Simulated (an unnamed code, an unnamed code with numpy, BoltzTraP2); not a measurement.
# Carriers in MgTe, part 2 of 3

Wanted: the gap, valleys, effective masses and constant-relaxation-time transport of MgTe.

unnamed code; DFT LDA, scalar-relativistic, plane waves, PAW.

So far, gap on the ground-state mesh (eV): step 2 (a first look on a coarse mesh) 0.756; step 3 (relaxing the structure) 0.766; step 4 (tight relaxation) 0.764; step 8 (curvature at the band edges) 0.764.

## Step 9: Transport from the interpolated bands

Boltzmann transport with one relaxation time: doping only moves the chemical potential, and τ drops out of the Seebeck and Hall coefficients.

This step: DFT LDA, scalar-relativistic, plane waves, PAW (unnamed code with numpy post-processing).

This step gave:

```yaml
hole_density_of_states_mass_at_300_k: 0.897 m_e, all valleys
electron_density_of_states_mass_at_300_k: 0.443 m_e, all valleys; rough where light
gap_used: 0.7644 eV
```

Rigid bands, constant relaxation time; rows that the mesh does not resolve are left out; y agrees with x. Transport, by row, the first 40 of 48 rows:

```
T (K)  doping (cm^-3, + holes)  mu - E_VBM (eV)  S x (uV/K)  S z (uV/K)  sigma/tau x (1/(Ω m s))  sigma/tau z (1/(Ω m s))  kappa_e/tau x (W/(m K s))  kappa_e/tau z (W/(m K s))  S² sigma/tau x (W/(m K² s))  S² sigma/tau z (W/(m K² s))  R_H, B along z (cm³/C)  Lorenz number (1e-8 V²/K²)  conductivity mass (m_e)  minority/majority carriers  mean S with tau ~ 1/DOS (uV/K)
  300                 -1.00e21            1.474       -15.5       -18.6                  6.65e19                  9.98e19                    4.97e14                    7.64e14                      1.59e10                      3.47e10                -0.00623                        2.51                    0.363                    3.70e-27                               7
  300                 -3.00e20            1.105       -31.6       -31.8                  2.37e19                  3.31e19                    1.70e14                    2.39e14                      2.37e10                      3.35e10                 -0.0206                         2.4                    0.315                    1.90e-20                           -17.9
  300                 -1.00e20           0.9311       -63.6       -62.3                  8.28e18                  1.17e19                    5.67e13                    8.05e13                      3.35e10                      4.54e10                 -0.0621                        2.29                    0.299                    4.90e-17                           -41.1
  300                 -3.00e19           0.8341      -124.7      -123.1                  2.53e18                  3.66e18                    1.60e13                    2.29e13                      3.94e10                      5.55e10                  -0.208                         2.1                    0.291                    6.90e-15                           -88.6
  300                 -1.00e19           0.7839      -200.7      -200.3                  8.56e17                  1.24e18                    5.08e12                    7.23e12                      3.45e10                      4.98e10                  -0.623                        1.96                    0.286                    1.40e-13                          -157.4
  300                 -3.00e18           0.7447      -296.7      -296.9                  2.59e17                  3.74e17                    1.49e12                    2.11e12                      2.28e10                      3.30e10                   -2.08                         1.9                    0.284                    2.20e-12                          -249.7
  300                 -1.00e18           0.7139      -388.9      -389.4                  8.66e16                  1.25e17                    4.92e11                    6.98e11                      1.31e10                      1.90e10                   -6.22                        1.88                    0.283                    2.20e-11                          -340.9
  300                 -1.00e17           0.6533      -586.3      -586.8                  8.68e15                  1.25e16                    4.90e10                    6.95e10                       2.98e9                       4.31e9                   -62.2                        1.87                    0.283                     2.30e-9                          -537.7
  300                  1.00e17           0.1386       728.8       652.2                  1.50e15                  1.36e16                    1.52e10                    6.24e10                       7.99e8                       5.78e9                    60.2                        1.86                    0.509                     2.30e-9                             599
  300                  1.00e18           0.0787       531.2       454.2                  1.51e16                  1.35e17                    1.52e11                    6.24e11                       4.25e9                      2.79e10                    6.01                        1.87                    0.511                    2.20e-11                           400.9
  300                  3.00e18           0.0495       438.5       360.5                  4.52e16                  4.02e17                    4.59e11                    1.87e12                       8.70e9                      5.23e10                       2                        1.88                    0.515                    2.40e-12                           307.2
  300                  1.00e19           0.0159       341.2       260.2                  1.51e17                  1.30e18                    1.55e12                    6.18e12                      1.76e10                      8.78e10                   0.599                        1.93                    0.528                    2.00e-13                           206.6
  300                  3.00e19          -0.0192         264       174.9                  4.62e17                  3.56e18                    4.77e12                    1.81e13                      3.22e10                      1.09e11                   0.198                        2.05                    0.566                    1.70e-14                           120.6
  300                  1.00e20          -0.0685       204.2        99.9                  1.67e18                  9.04e18                    1.59e13                    5.38e13                      6.96e10                      9.02e10                  0.0575                        2.31                    0.683                    7.50e-16                            41.3
  300                  3.00e20          -0.1254       155.5        65.6                  5.97e18                  1.66e19                    4.40e13                    1.20e14                      1.44e11                      7.15e10                  0.0186                        2.43                    0.888                    2.80e-17                             1.7
  300                  1.00e21          -0.2097        85.2        56.7                  2.34e19                  3.28e19                    1.54e14                    2.41e14                      1.70e11                      1.06e11                 0.00593                         2.3                     1.06                    3.20e-19                              47
  600                 -1.00e21            1.462       -34.5       -41.6                  6.64e19                  1.01e20                    1.02e15                    1.61e15                      7.89e10                      1.75e11                -0.00622                         2.6                    0.361                    4.80e-14                             7.3
  600                 -3.00e20            1.099       -61.6       -62.9                  2.34e19                  3.30e19                    3.19e14                    4.56e14                      8.91e10                      1.31e11                 -0.0206                        2.28                    0.317                    1.80e-10                           -37.1
  600                 -1.00e20           0.9181      -116.5      -115.4                  8.19e18                  1.16e19                    1.03e14                    1.46e14                      1.11e11                      1.54e11                  -0.062                         2.1                    0.303                     1.80e-8                             -81
  600                 -3.00e19            0.805      -199.7      -197.9                  2.50e18                  3.57e18                    2.93e13                    4.17e13                      9.97e10                      1.40e11                  -0.207                        1.95                    0.296                     5.30e-7                          -155.1
  600                 -1.00e19           0.7325      -287.1      -285.4                  8.39e17                  1.20e18                    9.55e12                    1.36e13                      6.92e10                      9.80e10                  -0.622                        1.89                    0.294                     6.50e-6                          -238.8
  600                 -3.00e18           0.6646      -388.1      -386.5                  2.52e17                  3.62e17                    2.85e12                    4.06e12                      3.80e10                      5.41e10                   -2.07                        1.88                    0.293                     8.00e-5                          -338.3
  600                 -1.00e18           0.6062      -481.6      -479.6                  8.43e16                  1.21e17                    9.74e11                    1.43e12                      1.96e10                      2.78e10                   -6.22                        1.95                    0.292                     7.40e-4                          -431.5
  600                 -1.00e17           0.4899      -647.1      -609.2                  9.16e15                  1.34e16                    3.68e11                    9.76e11                       3.83e9                       4.99e9                   -56.2                        8.99                        -                       0.066                          -613.6
  600                  1.00e17           0.3493       496.6       605.9                  2.68e15                  8.55e15                    9.46e11                    1.40e12                       6.61e8                       3.14e9                   -9.79                        39.4                        -                       0.066                            78.8
  600                  1.00e18           0.2336       699.5       579.2                  1.96e16                  7.19e16                    4.32e11                    9.40e11                       9.57e9                      2.41e10                    5.83                        2.71                    0.762                     7.50e-4                           499.3
  600                  3.00e18           0.1766       610.3       486.9                  5.85e16                  2.14e17                    9.61e11                    2.40e12                      2.18e10                      5.08e10                    1.98                        2.17                    0.765                     8.30e-5                           415.6
  600                  1.00e19           0.1135       508.1       385.1                  1.96e17                  7.04e17                    3.07e12                    7.79e12                      5.05e10                      1.04e11                   0.595                        2.12                    0.772                     7.40e-6                           314.4
  600                  3.00e19           0.0542       415.9       295.1                  5.94e17                  2.02e18                    9.07e12                    2.29e13                      1.03e11                      1.76e11                   0.198                        2.13                     0.79                     7.80e-7                           223.7
  600                  1.00e20          -0.0156       318.6       206.1                  2.04e18                  5.94e18                    2.94e13                    7.18e13                      2.08e11                      2.53e11                  0.0589                        2.17                    0.842                     6.10e-8                             133
  600                  3.00e20          -0.0894       233.8       144.5                  6.55e18                  1.39e19                    8.58e13                    1.85e14                      3.58e11                      2.91e11                  0.0194                         2.2                    0.939                     4.90e-9                            74.3
  600                  1.00e21          -0.1954       143.9       101.2                  2.40e19                  3.29e19                    3.02e14                    4.51e14                      4.97e11                      3.37e11                 0.00576                        2.17                     1.04                    1.90e-10                            66.6
  900                 -1.00e21            1.444       -54.1       -65.1                  6.59e19                  1.02e20                    1.52e15                    2.47e15                      1.93e11                      4.33e11                -0.00622                        2.62                    0.362                     1.90e-9                             2.2
  900                 -3.00e20            1.087       -89.8       -92.8                  2.31e19                  3.28e19                    4.53e14                    6.71e14                      1.86e11                      2.82e11                 -0.0206                        2.22                    0.321                     6.30e-7                           -55.4
  900                 -1.00e20           0.8949      -157.1      -157.3                  8.05e18                  1.14e19                    1.44e14                    2.10e14                      1.99e11                      2.82e11                  -0.062                        2.02                    0.308                     2.20e-5                            -115
  900                 -3.00e19           0.7595      -248.4      -247.6                  2.46e18                  3.49e18                    4.24e13                    6.16e13                      1.52e11                      2.14e11                  -0.207                        1.94                    0.302                     4.30e-4                          -200.7
  900                 -1.00e19           0.6621      -337.3      -335.7                  8.27e17                  1.18e18                    1.56e13                    2.32e13                      9.41e10                      1.33e11                  -0.617                        2.13                      0.3                      0.0045                          -288.6
  900                 -3.00e18           0.5678      -419.7      -411.7                  2.63e17                  3.77e17                    1.00e13                    1.68e13                      4.64e10                      6.40e10                   -1.92                        4.54                        -                       0.048                          -383.2
  900                 -1.00e18           0.5013      -418.4      -384.6                  1.20e17                  1.77e17                    1.46e13                    2.56e13                      2.10e10                      2.62e10                   -3.92                        14.6                        -                        0.26                          -440.4
  900                 -1.00e17            0.455      -300.8      -226.8                  7.65e16                  1.20e17                    2.11e13                    3.56e13                       6.92e9                       6.16e9                   -5.12                        31.7                        -                        0.87                          -452.1
```

Mean of the diagonal. Table of Seebeck coefficient by p-type doping:

| p-type doping (cm^-3) | 300 K (μV/K) | 600 K (μV/K) | 900 K (μV/K) |
| --- | --- | --- | --- |
| 1.0e17 | 703 | 533 | -220 |
| 1.0e18 | 506 | 659 | 93.6 |
| 3.0e18 | 412 | 569 | 452 |
| 1.0e19 | 314 | 467 | 518 |
| 3.0e19 | 234 | 376 | 443 |
| 1.0e20 | 169 | 281 | 345 |
| 3.0e20 | 126 | 204 | 259 |
| 1.0e21 | 75.7 | 130 | 173 |

The density of states by energy, zero at the valence-band maximum; read off at these points:

```csv
energy (eV),density of states (states/eV/cell)
-1.50,2.94
-1.40,3.25
-1.36,3.51
-1.30,3.22
-1.20,3.39
-1.10,3.34
-1.00,4.01
-0.90,4.08
-0.80,4.52
-0.70,3.16
-0.60,2.40
-0.50,1.99
-0.40,1.62
-0.30,1.28
-0.20,1.09
-0.10,0.252
0.00,0.016
0.10,0
0.20,0
0.30,0
0.40,0
0.50,0
0.60,0
0.70,0
0.80,0.042
0.90,0.072
1.00,0.102
1.10,0.143
1.20,0.144
1.30,0.172
1.40,0.212
1.50,0.237
1.60,0.457
1.70,0.638
1.80,0.848
1.90,1.14
2.00,1.24
2.10,1.14
2.20,1.44
```

The hot, lightly doped rows show conduction by both carriers. Its onset is set by the gap, which a semilocal level does not get right.

Settings: bands on 18×18×10 points, 1430 star functions (5 a point), sums on 108×108×60; no shift of the gap.

The thermal density-of-states mass of electrons, 0.44 mₑ, agrees with 0.45 mₑ from the curvature and the valley count.

Wall times in the study that this comes from, which may hold more runs than are used here (LDA, MgTe, 4 atoms), all on 2 threads of Arm Neoverse V1, shared host:

| program | run | k-mesh | cutoff | dense mesh | runs | wall time |
| --- | --- | --- | --- | --- | --- | --- |
| unnamed code | SCF | 6×6×4 | 420 eV | – | 1 | 2 s |
| unnamed code | cell relaxation | 9×9×4 | 420 eV | – | 2 | 13 to 19 s each |
| unnamed code | SCF, dense-mesh levels and bands, from a saved state | 9×9×4 | 420 eV | 18×18×10 | 1 | 20 s |
| unnamed code | SCF and states at listed k-points, from a saved state | 9×9×4 | 420 eV | – | 3 | 4.4 to 13 s each |
| BoltzTraP2 | BoltzTraP2 interpolation and integration | – | – | 18×18×10 | 1 | 5 s |
| unnamed code | SCF and states at listed k-points | 6×6×4 | 420 eV | – | 4 | 2.8 to 2.9 s each |
| unnamed code | relaxation of atoms and states at listed k-points | 6×6×4 | 420 eV | – | 2 | 11 to 12 s each |
| unnamed code | SCF (altered settings) | 6×6×4 | 420 eV | – | 2 | 0.69 to 1.7 s each |
| unnamed code | DFPT phonons | 9×9×4 | 420 eV | – | 1 | 3.7 min |

(Part 2 of 3 ends here.)

[Launcher and loader lines and one remark on files are left out of these logs.]

[Logs are printed without paths, hosts, clocks, repeated set-up lines and the standing remarks that a program may print on its own settings, such as how far it seeks lower states.]

[Hosts, paths, dates, database ids (printed as entryN), source tags and the programs' standing remarks are cut or masked in the printed files.]
